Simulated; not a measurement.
# GaN (F-43m): modes against biaxial strain in the (111) plane, part 2 of 2

Wanted: the shifts of the zone-centre modes of GaN (F-43m) with strain.

DFT LDA, scalar-relativistic, plane waves, PAW; PAW set soft_1.

So far, highest optical mode at the zone centre (no LO-TO term) (cm⁻¹): step 4 (modes at rest) 553; step 6 (strain 4 %) 536.

### Step 8. Modes of this member: biaxial strain of -4 % in the (111) plane

The zone-centre modes follow for biaxial strain of -4 % in the (111) plane, with the response to a field.

The input, input.yaml:

```yaml
crystal:
  lattice:
    - [0.0881407082, 2.2266391188, 2.2266391188]
    - [2.2266391188, 0.0881407082, 2.2266391188]
    - [2.2266391188, 2.2266391188, 0.0881407082]
  atoms:
    - { symbol: "N", position: [0.246534615, 0.246534615, 0.246534615] }
    - { symbol: Ga, position: [0.003465385, 0.003465385, 0.003465385] }
kpoints:
  mp_grid: { grid: [12, 12, 12] }
hamiltonian:
  xc: lda
  pseudopotentials: { kind: paw, paw: { folder: soft_1 }, xc_functional: pbe }
scf:
  occupations: { method: fixed }
output:
  eigenvalues: true
phonons:
  method: dfpt
  dielectric: true
  rigid_motions: translations
```

The run is started by

```sh
dft run input.yaml --threads 4 --pin off --max-ram 10240MiB --backend cpu --events-out ev --progress --plain --runs-dir out
```

Wall time 34 s (4 threads of Intel Xeon at 2.70GHz, shared host); peak memory 0.81 GiB; 1.9 min of CPU time.

This step gave:

| Property | Result |
| --- | --- |
| sum-rule residual before enforcement | 5.70e-5 eV/Å² |
| miss of the charge sum rule | 2.15e-4 e |
| estimated error of the dielectric tensor | 0.01536 |
| estimated error of the Born charges | 0.01358 e |
| highest optical mode at the zone centre (no LO-TO term) | 606.5 cm⁻¹ |
| lowest optical zone-centre mode | 595.4 cm⁻¹ |
| mean high-frequency dielectric constant | 5.55 |
| largest Born charge (third of the trace) | -2.607 e |
| mean static dielectric constant | 9.353 |
| top of the zone-centre spectrum with the field | 782.3 cm⁻¹ |

Without the LO-TO term. Patterns of degenerate modes are one choice out of their space. Modes at Γ, with each element's share of the kinetic energy:

```csv
mode,frequency (cm⁻¹),symmetry,N %,Ga %
1,0.0,acoustic,17,83
2,0.0,acoustic,17,83
3,0.0,acoustic,17,83
4,595.4,A1,83,17
5,606.5,E,83,17
6,606.5,E,83,17
```

Transverse modes. Infrared lines, with heights relative to the strongest:

```
position (cm⁻¹)  label  relative intensity
            595     A1                  54
            606      E                 100
```

Without the LO-TO term the lowest optical mode is real, 595 cm⁻¹, and the highest lies at 606.5 cm⁻¹.

Between step 4 and this run (strain -4 %) the value for the highest optical mode at the zone centre (no LO-TO term) moves from 553 cm⁻¹ to 606 cm⁻¹ (+10 %).

### Step 9. All members side by side

The members are set side by side, also those not shown above.

Stress is positive in compression; energies are extrapolated to zero smearing, and E0 is that at rest; the axis is the normal of the plane; the edges not held and the atoms are relaxed in each cell. State of the crystal along the series:

```
strain (%)  in-plane stress (GPa)  free strain along [111] (%)  E - E0 (meV/atom)  gap on mesh (eV)  ε∞ along the axis  ε∞ across the axis, mean  ε0 along the axis  ε0 across the axis, mean  largest Born charge in size, a third of the trace (e)
        -4                  21.39                        1.935              55.84             2.073               5.84                     5.405               9.95                     9.054                                                  2.607
        -3                  15.56                        1.431              30.86             2.079              5.795                     5.472              9.991                     9.249                                                  2.612
        -2                  10.05                       0.9385              13.48             2.061              5.766                     5.553              10.03                     9.484                                                  2.618
        -1                  4.856                       0.4621              3.321              2.02              5.752                     5.649              10.06                     9.765                                                  2.625
         0               -7.36e-4                            0                  0             1.961              5.758                     5.758              10.09                     10.09                                                  2.632
         1                 -4.521                      -0.4456              3.188             1.793               5.77                     5.886               10.1                     10.47                                                   2.64
         2                 -8.704                      -0.8743              12.43             1.624              5.804                      6.03              10.11                      10.9                                                  2.649
         3                 -12.55                       -1.287              27.34             1.456              5.854                     6.191              10.12                      11.4                                                  2.658
         4                 -16.06                       -1.684              47.51              1.29              5.932                      6.37              10.13                     11.97                                                  2.668
```

Without the LO-TO term; optical modes are counted from below at rest and tracked from member to member by their patterns, and modes that stay within 0.3 cm⁻¹ of each other stand once; labels, where given, are those at rest; the edges not held and the atoms are relaxed in each cell. Optical modes along the series:

```csv
strain (%),"optical mode 1 T2, doublet (cm⁻¹)","optical mode 2 T2, singlet (cm⁻¹)"
-4,606.5,595.4
-3,594.7,582
-2,581.8,570.5
-1,567.6,560.6
0,552.5,552.5
1,536.5,546.1
2,519.8,541.2
3,502.4,537.8
4,484.6,535.7
```

Value and slope at zero strain of a cubic (a lower polynomial where under five rows exist) through the rows within 2 % of rest. Slopes at rest:

```
                      mode  frequency (cm⁻¹)  shift per percent of strain (cm⁻¹)  shift per GPa of compressive stress (cm⁻¹)
optical mode 1 T2, doublet             552.5                              -15.59                                        3.32
optical mode 2 T2, singlet             552.5                               -7.24                                        1.55
```

### Step 10. What came out

| Item | Value |
| --- | --- |
| members | 9 |
| highest optical mode at the zone centre (no LO-TO term), at rest | 552.5 cm⁻¹ |
| biaxial modulus in the (111) plane | 469 GPa |
| optical mode 1 T2, doublet, shift per percent | -15.59 cm⁻¹ |
| optical mode 2 T2, singlet, shift per percent | -7.24 cm⁻¹ |

What this shows: The stress changes by 4.69 GPa for each percent, a biaxial modulus of 469 GPa in the (111) plane. For each percent the free edge responds with -0.45 %. The strain lowers the symmetry: the level at 552.5 cm⁻¹ splits, into 606.5 and 595.4 cm⁻¹ at -4 %. Within 2 % of rest optical mode 2 T2, singlet bends away from a straight line, so a single slope holds only near rest. The fastest shift in the table of slopes is -15.6 cm⁻¹ for each percent (optical mode 1 T2, doublet), or 3.3 cm⁻¹ for each GPa of compressive stress. For small strain, the measured shift of a line that Raman or infrared light can see, divided by its slope, estimates the stress, if the state of stress is of this kind. For infrared-active modes these slopes hold for the transverse lines; longitudinal ones carry the field and shift otherwise. With the field response the log warns that the k mesh is coarse for the force constants too, so the frequencies are to be taken as unconverged. These are harmonic frequencies at zero temperature: anharmonic shifts, linewidths and thermal expansion are left out. The PAW files were made for PBE; the program adapts parts of them to the functional of the run, but their partial waves stay those of PBE, an approximation that was not tested in this session. Only the zone centre was solved, so an instability at another wavevector cannot show here.

[Logs are printed without paths, hosts, clocks, repeated set-up lines and the standing remarks that a program may print on its own settings, such as how far it seeks lower states.]

[Hosts, paths, dates, database ids (printed as entryN), source tags and the programs' standing remarks are cut or masked in the printed files.]
